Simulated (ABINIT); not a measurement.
**AlAs (F-43m): G0W0 with and without spin-orbit coupling**

Wanted: the effect of spin-orbit coupling on the quasiparticle gap of AlAs (F-43m).

Program: ABINIT 10.8.3. Level of theory: PBE and many-body steps on it, plane waves. Results are calculated unless marked as measured.

**Experimental background.**

- Gap 3.018 eV: lowest direct gap at Gamma; earlier measurement quoted from literature, technique not stated; 300 K; bulk crystal (pure AlAs, literature value used as model input) (quoted in “Simultaneous Measurement of Mid-Infrared Refractive Indices in Thin-Film Heterostructures: Methodology and Results for GaAs/AlGaAs”, 2023, arxiv:2301.08293).

### Step 1. The starting structure

It takes space group F-43m (No. 216, cubic). Conventional cell: a = 5.661 Å, b = 5.661 Å, c = 5.661 Å, α = 90.00°, β = 90.00°, γ = 90.00°. Al has 4 As at 2.45 Å nearest. Nearest to As lie 4 Al at 2.45 Å. Farther neighbours are not listed.

The cell and positions come from the Crystallography Open Database and are kept as given unless a step says otherwise.

### Step 2. Empty states on the mesh, 4×4×4 mesh, 122 bands

This step: ABINIT 10.8.3; DFT, PBE, plane waves, norm-conserving pseudopotentials.

The sums over transitions need many empty states on a uniform mesh; this step solves for them.

Contents of run.abi:

```
acell 3*1.0 Angstrom
rprim 
  0.000000000000 2.830400000000 2.830400000000
  2.830400000000 0.000000000000 2.830400000000
  2.830400000000 2.830400000000 -0.000000000000
ntypat 2
znucl 13 33
natom 2
typat 1 2
xred 
  0.000000000000 0.000000000000 0.000000000000
  0.250000000000 0.250000000000 0.250000000000
pp_dirpath "pseudos"
pseudos "Al.upf, As.upf"
ecut 44
ngkpt 4 4 4
nshiftk 1
shiftk 0 0 0
kptopt 1
chksymbreak 0
irdden 1
istwfk *1
nband 122
prtvol 0
optdriver 6
gwr_task "HDIAGO"
paral_kgb 0
occopt 1
indata_prefix "in"
outdata_prefix "out"
tmpdata_prefix "tmp"
```

The run is started by

```bash
> OMP_NUM_THREADS=1 mpirun -n 4 abinit run.abi > log
```

Numbers of over 12 decimals in the logs are rounded to 6 here.

Output:

```text
.Version 10.8.3 of ABINIT. v10.8.2 released Aug 2026.

 Symmetries : space group F-4 3 m (#216); Bravais cF (face-center cubic)
[... echo of the input left out ...]
== DATASET  1 ==================================================================
-   mpi_nproc: 4, omp_nthreads: 1 (-1 if OMP is not activated)

--- !DatasetInfo
iteration_state: {dtset: 1, }
dimensions: {natom: 2, nkpt: 8, mband: 122, nsppol: 1, nspinor: 1, nspden: 1, mpw: 4314, }
cutoff_energies: {ecut:  44.0, pawecutdg:  -1.0, }
[...]
Indirect band gap semiconductor
 Fundamental gap:     1.436 (eV)
   VBM:     4.434 (eV) at k: [ 0.0000E+00,  0.0000E+00,  0.0000E+00]
   CBM:     5.870 (eV) at k: [ 5.0000E-01,  5.0000E-01,  0.0000E+00]
 Direct gap:         2.044 (eV) at k: [ 0.0000E+00,  0.0000E+00,  0.0000E+00]

== END DATASET(S) ==============================================================
================================================================================

 -outvars: echo values of variables after computation  --------
           etotal      0.0000000000E+00
            nband         122
             nkpt           8
          spgroup         216
 [... the other variables as echoed above ...]

 Calculation completed.
```

The job ended after 97 s (4 MPI ranks of Arm Neoverse V2, shared host; peak memory 4.2 GiB).

Numbers from this step:

| Property | Result |
| --- | --- |
| gap | 1.436 eV |
| k of the valence top | 0, 0, 0 |
| k of the conduction bottom | 0.5, 0.5, 0 |
| least direct gap | 2.044 eV |
| k points computed | 8 |
| lowest point of the top converged band, above the valence top | 87.2392 eV |

On this mesh the gap is 1.436 eV.

The density comes from a self-consistent run that is not shown.

### Step 3. Screening, 4×4×4 mesh, 114 bands, screening to 182.3 eV

The RPA dielectric matrix is built and inverted for each q.

This step: RPA screening on PBE, plane waves, norm-conserving pseudopotentials.

Edit run.abi of step 2 so:

```diff
@@ -20,10 +20,11 @@
 chksymbreak 0
-irdden 1
 istwfk *1
-nband 122
-prtvol 0
-optdriver 6
-gwr_task "HDIAGO"
-paral_kgb 0
 occopt 1
+irdwfk 1
+optdriver 3
+nband 114
+ecuteps 6.7
+inclvkb 0
+awtr 1
+symchi 1
 indata_prefix "in"
```

Output:

```text
.Version 10.8.3 of ABINIT. v10.8.2 released Aug 2026.

 Symmetries : space group F-4 3 m (#216); Bravais cF (face-center cubic)
[... echo of the input left out ...]
== DATASET  1 ==================================================================
-   mpi_nproc: 4, omp_nthreads: 1 (-1 if OMP is not activated)

--- !DatasetInfo
iteration_state: {dtset: 1, }
dimensions: {natom: 2, nkpt: 8, mband: 114, nsppol: 1, nspinor: 1, nspden: 1, mpw: 4314, }
cutoff_energies: {ecut:  44.0, pawecutdg:  -1.0, }
electrons: {nelect:   2.60000000E+01, charge:   0.00000000E+00, occopt:   1.00000000E+00, tsmear:   1.00000000E-02, }

 SCREENING: Calculation of the susceptibility and dielectric matrices

 Based on a program developped by R.W. Godby, V. Olevano, G. Onida, and L. Reining.
 Incorporated in ABINIT by V. Olevano, G.-M. Rignanese, and M. Torrent.
.Using double precision arithmetic ; gwpc =  8

[... cell and pseudopotentials left out ...]
--------------------------------------------------------------------------------

 ==== K-mesh for the wavefunctions ====
 Number of points in the irreducible wedge :     8
[... list of points left out ...]
 Together with 24 symmetry operations and time-reversal symmetry
 yields    64 points in the full Brillouin Zone.

 ==== Q-mesh for the screening function ====
 Number of points in the irreducible wedge :     8
[... list of points left out ...]
 Together with 24 symmetry operations and time-reversal symmetry
 yields    64 points in the full Brillouin Zone.

 setmesh: FFT mesh size selected  =    32x   32x   32
          total number of points  =        32768

 vcoul_init : cutoff-mode = AUXILIARY_FUNCTION
 q-points for optical limit:   1
     1)      0.000010    0.000020    0.000030

- screening: taking advantage of time-reversal symmetry
- Maximum band index for partially occupied states nbvw = 13
- Remaining bands to be divided among processors   nbcw = 101
- Number of bands treated by each node ~25

 Number of electrons calculated from density =   26.0000; Expected =   26.0000
 average of density, n =  0.084958
 r_s =    1.4111
 omega_plasma =   28.1162 [eV]

 calculating chi0 at frequencies [eV] :
  1    0.000000E+00    0.000000E+00
  2    0.000000E+00    2.811624E+01

--------------------------------------------------------------------------------
  q-point number  1        q = ( 0.000000, 0.000000, 0.000000) [r.l.u.]
--------------------------------------------------------------------------------
[... chi0 elements left out ...]
 For q-point:  0.000010 0.000020 0.000030
  dielectric constant =  16.5589
  dielectric constant without local fields =  18.6243

  Average fulfillment of the sum rule on Im[epsilon] for q-point    1 :     43.21  [%]
[... wings left out ...]
  q-point number  2        q = ( 0.250000, 0.000000, 0.000000) [r.l.u.]
--------------------------------------------------------------------------------
[... chi0 elements left out ...]
  Average fulfillment of the sum rule on Im[epsilon] for q-point    2 :     48.30  [%]

 [... 6 further q-points ...]
```

Elapsed: 31 s, on 4 MPI ranks; peak memory 1 GiB.

This step gave:

```
ε∞ with local fields, on this mesh, along the program's q direction : 16.56
the same without local fields                                       : 18.62
plasma frequency                                                    : 28.12 eV
plane waves in the screening matrix                                 : 259
```

Local fields lower ε∞ by 11 %. On a Γ-centred mesh this coarse the value itself is usually too large, while a short band sum pulls it down.

### Step 4. Scalar-relativistic

The self-energy is evaluated for the states that the input lists, and the levels follow from it, in one-shot runs by the linearised quasiparticle equation.

This step: G0W0 on PBE, plane waves, norm-conserving pseudopotentials.

Edit run.abi of step 3 so:

```diff
@@ -23,8 +23,19 @@
 irdwfk 1
-optdriver 3
+optdriver 4
 nband 114
+gwcalctyp 0
+ecutsigx 44
+symsigma 1
+nkptgw 3
+kptgw 
+  0.0000000000 0.0000000000 0.0000000000
+  0.5000000000 0.5000000000 0.0000000000
+  0.5000000000 0.0000000000 0.0000000000
+bdgw 
+  11 17
+  12 15
+  12 16
 ecuteps 6.7
-inclvkb 0
-awtr 1
-symchi 1
+irdscr 1
+ppmodel 1
 indata_prefix "in"
```

Output:

```text
.Version 10.8.3 of ABINIT. v10.8.2 released Aug 2026.

 Symmetries : space group F-4 3 m (#216); Bravais cF (face-center cubic)
[... echo of the input left out ...]
== DATASET  1 ==================================================================
-   mpi_nproc: 4, omp_nthreads: 1 (-1 if OMP is not activated)

--- !DatasetInfo
iteration_state: {dtset: 1, }
dimensions: {natom: 2, nkpt: 8, mband: 114, nsppol: 1, nspinor: 1, nspden: 1, mpw: 4314, }
cutoff_energies: {ecut:  44.0, pawecutdg:  -1.0, }
electrons: {nelect:   2.60000000E+01, charge:   0.00000000E+00, occopt:   1.00000000E+00, tsmear:   1.00000000E-02, }

 SIGMA: Calculation of the GW corrections

 Based on a program developped by R.W. Godby, V. Olevano, G. Onida, and L. Reining.
 Incorporated in ABINIT by V. Olevano, G.-M. Rignanese, and M. Torrent.
.Using double precision arithmetic ; gwpc =  8

[... cell and pseudopotentials left out ...]
--------------------------------------------------------------------------------

 ==== K-mesh for the wavefunctions ====
 Number of points in the irreducible wedge :     8
[... list of points left out ...]
 Together with 24 symmetry operations and time-reversal symmetry
 yields    64 points in the full Brillouin Zone.

 ==== Q-mesh for screening function ====
 Number of points in the irreducible wedge :     8
[... list of points left out ...]
 Together with 24 symmetry operations and time-reversal symmetry
 yields    64 points in the full Brillouin Zone.

 vcoul_init : cutoff-mode = AUXILIARY_FUNCTION
 q-points for optical limit:   1
     1)      0.000010    0.000020    0.000030
 setmesh: FFT mesh size selected  =    45x   45x   45
          total number of points  =        91125

 Number of electrons calculated from density =   26.0000; Expected =   26.0000
 average of density, n =  0.084958
 r_s =    1.4111
 omega_plasma =   28.1162 [eV]

 === KS Band Gaps ===
  >>>> For spin  1
   Minimum direct gap =   2.0442 [eV], located at k-point      :   0.0000  0.0000  0.0000
   Fundamental gap    =   1.4358 [eV], Top of valence bands at :   0.0000  0.0000  0.0000
                                       Bottom of conduction at :   0.5000  0.5000  0.0000
 SIGMA fundamental parameters:
 PLASMON POLE MODEL  1
 number of plane-waves for SigmaX                 4279
 number of plane-waves for SigmaC and W            259
 number of plane-waves for wavefunctions          4279
 number of bands                                   114
 number of independent spin polarizations            1
 number of spinorial components                      1
 number of k-points in IBZ                           8
 number of q-points in IBZ                           8
 number of symmetry operations                      24
 number of k-points in BZ                           64
 number of q-points in BZ                           64
 number of frequencies for dSigma/dE                 9
 frequency step for dSigma/dE [eV]                0.25
 number of omega for Sigma on real axis              0
 max omega for Sigma on real axis  [eV]           0.00
 zcut for avoiding poles [eV]                     0.10

 EPSILON^-1 parameters (SCR file):
 dimension of the eps^-1 matrix on file            259
 dimension of the eps^-1 matrix used               259
 number of plane-waves for wavefunctions          4279
 number of bands                                   114
 number of q-points in IBZ                           8
 number of frequencies                               2
 number of real frequencies                          1
 number of imag frequencies                          1

 matrix elements of self-energy operator (all in [eV])

 Perturbative Calculation

--- !SelfEnergy_ee
iteration_state: {dtset: 1, }
kpoint     : [   0.000,    0.000,    0.000, ]
spin       : 1
KS_gap     :    2.044
QP_gap     :    2.762
Delta_QP_KS:    0.717
data: !SigmaeeData |
     Band     E0 <VxcDFT>   SigX SigC(E0)      Z dSigC/dE  Sig(E)    E-E0       E
       11   4.434 -13.057 -14.997   1.268   0.789  -0.267 -13.588  -0.531   3.903
       12   4.434 -13.057 -14.997   1.268   0.789  -0.267 -13.588  -0.531   3.903
       13   4.434 -13.057 -14.997   1.268   0.789  -0.267 -13.588  -0.531   3.903
       14   6.478 -11.857  -7.665  -3.958   0.798  -0.253 -11.671   0.187   6.665
       15   8.727  -9.563  -5.073  -4.372   0.791  -0.265  -9.470   0.094   8.821
       16   8.727  -9.563  -5.073  -4.372   0.791  -0.265  -9.470   0.094   8.821
[...]
--- !SelfEnergy_ee
iteration_state: {dtset: 1, }
kpoint     : [   0.500,    0.500,    0.000, ]
spin       : 1
KS_gap     :    3.609
QP_gap     :    4.270
Delta_QP_KS:    0.661
data: !SigmaeeData |
     Band     E0 <VxcDFT>   SigX SigC(E0)      Z dSigC/dE  Sig(E)    E-E0       E
[...]
--- !SelfEnergy_ee
iteration_state: {dtset: 1, }
kpoint     : [   0.500,    0.000,    0.000, ]
spin       : 1
KS_gap     :    2.966
QP_gap     :    3.683
Delta_QP_KS:    0.717
data: !SigmaeeData |
     Band     E0 <VxcDFT>   SigX SigC(E0)      Z dSigC/dE  Sig(E)    E-E0       E
[...]
14   6.575 -10.258  -6.228  -3.907   0.799  -0.251 -10.160   0.098   6.673
       15   9.120  -9.293  -4.710  -4.433   0.794  -0.259  -9.175   0.118   9.239
       16   9.120  -9.293  -4.710  -4.433   0.794  -0.259  -9.175   0.118   9.239

== END DATASET(S) ==============================================================
================================================================================

 -outvars: echo values of variables after computation  --------
           etotal      0.0000000000E+00
            nband         114
             nkpt           8
          spgroup         216
 [... the other variables as echoed above ...]

 Calculation completed.
```

Wall time 17 s (4 MPI ranks); peak memory 1 GiB.

Numbers from this step:

```
G0W0 gap on the points computed              : 1.891 eV
starting gap on the mesh                     : 1.436 eV
k of the valence top                         : 0, 0, 0
k of the conduction bottom                   : 0.5, 0.5, 0
Z at the valence top                         : 0.789
Z at the conduction bottom                   : 0.806
least direct G0W0 gap on the computed points : 2.762 eV
```

The gap on the mesh goes from 1.44 eV to 1.89 eV, a correction of +0.46 eV.

### Step 5. Empty states on the mesh, 4×4×4 mesh, 250 bands

This step: DFT, PBE with spin-orbit coupling, plane waves, norm-conserving pseudopotentials.

Contents of run.abi:

```
acell 3*1.0 Angstrom
rprim 
  0.000000000000 2.830400000000 2.830400000000
  2.830400000000 0.000000000000 2.830400000000
  2.830400000000 2.830400000000 -0.000000000000
ntypat 2
znucl 13 33
natom 2
typat 1 2
xred 
  0.000000000000 0.000000000000 0.000000000000
  0.250000000000 0.250000000000 0.250000000000
pp_dirpath "pseudos"
pseudos "Al.upf, As.upf"
ecut 44
nspinor 2
ngkpt 4 4 4
nshiftk 1
shiftk 0 0 0
kptopt 1
chksymbreak 0
iscf -2
irdden 1
istwfk *1
nband 250
nbdbuf 22
tolwfr 1e-09
nstep 60
prtvol 0
indata_prefix "in"
outdata_prefix "out"
tmpdata_prefix "tmp"
```

Output:

```text
.Version 10.8.3 of ABINIT. v10.8.2 released Aug 2026.

 Symmetries : space group F-4 3 m (#216); Bravais cF (face-center cubic)
[... echo of the input left out ...]
== DATASET  1 ==================================================================
-   mpi_nproc: 4, omp_nthreads: 1 (-1 if OMP is not activated)

--- !DatasetInfo
iteration_state: {dtset: 1, }
dimensions: {natom: 2, nkpt: 8, mband: 250, nsppol: 1, nspinor: 2, nspden: 1, mpw: 4314, }
cutoff_energies: {ecut:  44.0, pawecutdg:  -1.0, }
[...]
3.37256    3.37256    3.37256    3.37256    3.38522    3.38522    3.39099    3.39099
   3.39099    3.39099    3.62779    3.62782    3.66384    3.66401    3.66524    3.66529
   3.66533    3.66565
 prteigrs : prtvol=0 or 1, do not print more k-points.

== END DATASET(S) ==============================================================
================================================================================

 -outvars: echo values of variables after computation  --------
            nband         250
             nkpt           8
          spgroup         216
 [... the other variables as echoed above ...]

 Calculation completed.
```

Run time: 3.3 min. Hardware: 4 MPI ranks; peak memory 0.57 GiB; 13 min of CPU time.

This step gave:

- gap: 1.337 eV
- k of the valence top: 0, 0, 0
- k of the conduction bottom: 0.5, 0.5, 0
- least direct gap: 1.949 eV
- k points computed: 8
- lowest point of the top converged band, above the valence top: 87.1396 eV

On this mesh the gap is 1.337 eV.

The density comes from a self-consistent run that is not shown, made with spin-orbit coupling and fully relativistic files.

### Step 6. Screening, 4×4×4 mesh, 228 bands, screening to 182.3 eV

This step: RPA screening on PBE with spin-orbit coupling, plane waves, norm-conserving pseudopotentials.

Edit run.abi of step 5 so:

```diff
@@ -21,10 +21,11 @@
 chksymbreak 0
-iscf -2
-irdden 1
 istwfk *1
-nband 250
-nbdbuf 22
-tolwfr 1e-09
-nstep 60
-prtvol 0
+occopt 1
+irdwfk 1
+optdriver 3
+nband 228
+ecuteps 6.7
+inclvkb 0
+awtr 1
+symchi 1
 indata_prefix "in"
```

Output:

```text
.Version 10.8.3 of ABINIT. v10.8.2 released Aug 2026.

 Symmetries : space group F-4 3 m (#216); Bravais cF (face-center cubic)
[... echo of the input left out ...]
== DATASET  1 ==================================================================
-   mpi_nproc: 4, omp_nthreads: 1 (-1 if OMP is not activated)

--- !DatasetInfo
iteration_state: {dtset: 1, }
dimensions: {natom: 2, nkpt: 8, mband: 228, nsppol: 1, nspinor: 2, nspden: 1, mpw: 4314, }
cutoff_energies: {ecut:  44.0, pawecutdg:  -1.0, }
electrons: {nelect:   2.60000000E+01, charge:   0.00000000E+00, occopt:   1.00000000E+00, tsmear:   1.00000000E-02, }

 SCREENING: Calculation of the susceptibility and dielectric matrices

 Based on a program developped by R.W. Godby, V. Olevano, G. Onida, and L. Reining.
 Incorporated in ABINIT by V. Olevano, G.-M. Rignanese, and M. Torrent.
.Using double precision arithmetic ; gwpc =  8

[... cell and pseudopotentials left out ...]
--------------------------------------------------------------------------------

 ==== K-mesh for the wavefunctions ====
 Number of points in the irreducible wedge :     8
[... list of points left out ...]
 Together with 24 symmetry operations and time-reversal symmetry
 yields    64 points in the full Brillouin Zone.

 ==== Q-mesh for the screening function ====
 Number of points in the irreducible wedge :     8
[... list of points left out ...]
 Together with 24 symmetry operations and time-reversal symmetry
 yields    64 points in the full Brillouin Zone.

 setmesh: FFT mesh size selected  =    32x   32x   32
          total number of points  =        32768

 vcoul_init : cutoff-mode = AUXILIARY_FUNCTION
 q-points for optical limit:   1
     1)      0.000010    0.000020    0.000030

- screening: taking advantage of time-reversal symmetry
- Maximum band index for partially occupied states nbvw = 26
- Remaining bands to be divided among processors   nbcw = 202
- Number of bands treated by each node ~50

 Number of electrons calculated from density =   26.0000; Expected =   26.0000
 average of density, n =  0.084958
 r_s =    1.4111
 omega_plasma =   28.1162 [eV]

 calculating chi0 at frequencies [eV] :
  1    0.000000E+00    0.000000E+00
  2    0.000000E+00    2.811624E+01

--------------------------------------------------------------------------------
  q-point number  1        q = ( 0.000000, 0.000000, 0.000000) [r.l.u.]
--------------------------------------------------------------------------------
[... chi0 elements left out ...]
 For q-point:  0.000010 0.000020 0.000030
  dielectric constant =  16.6276
  dielectric constant without local fields =  18.6944

  Average fulfillment of the sum rule on Im[epsilon] for q-point    1 :     43.22  [%]
[... wings left out ...]
  q-point number  2        q = ( 0.250000, 0.000000, 0.000000) [r.l.u.]
--------------------------------------------------------------------------------
[... chi0 elements left out ...]
  Average fulfillment of the sum rule on Im[epsilon] for q-point    2 :     48.39  [%]

 [... 6 further q-points ...]
```

It took 4.5 min on 4 MPI ranks; peak memory 3.1 GiB; 18 min of CPU time.

This step gave:

* ε∞ with local fields, on this mesh, along the program's q direction: 16.63
* the same without local fields: 18.69
* plasma frequency: 28.12 eV
* plane waves in the screening matrix: 259

[end of part 1 of 2]

[Paths, hosts, dates, memory and timing lines, banners, echoed tables and standing remarks are left out of the program output.]

[Logs are printed without paths, hosts, clocks, repeated set-up lines and the standing remarks that a program may print on its own settings, such as how far it seeks lower states.]

[Runs of the session that timed out or met a known fault of the program may be left out.]

[Hosts, paths, dates, database ids (printed as entryN), source tags and the programs' standing remarks are cut or masked in the printed files.]

[G0W0 gaps are taken among the corrected bands and points alone; a level outside them can change the order at an edge.]

[Where the unnamed code stands beside ABINIT at settings called matched, ABINIT's density can come from a denser mesh and the files from another edition; pairs whose starting gaps differed by over 0.03 eV were left out, so agreement reads better than it is.]
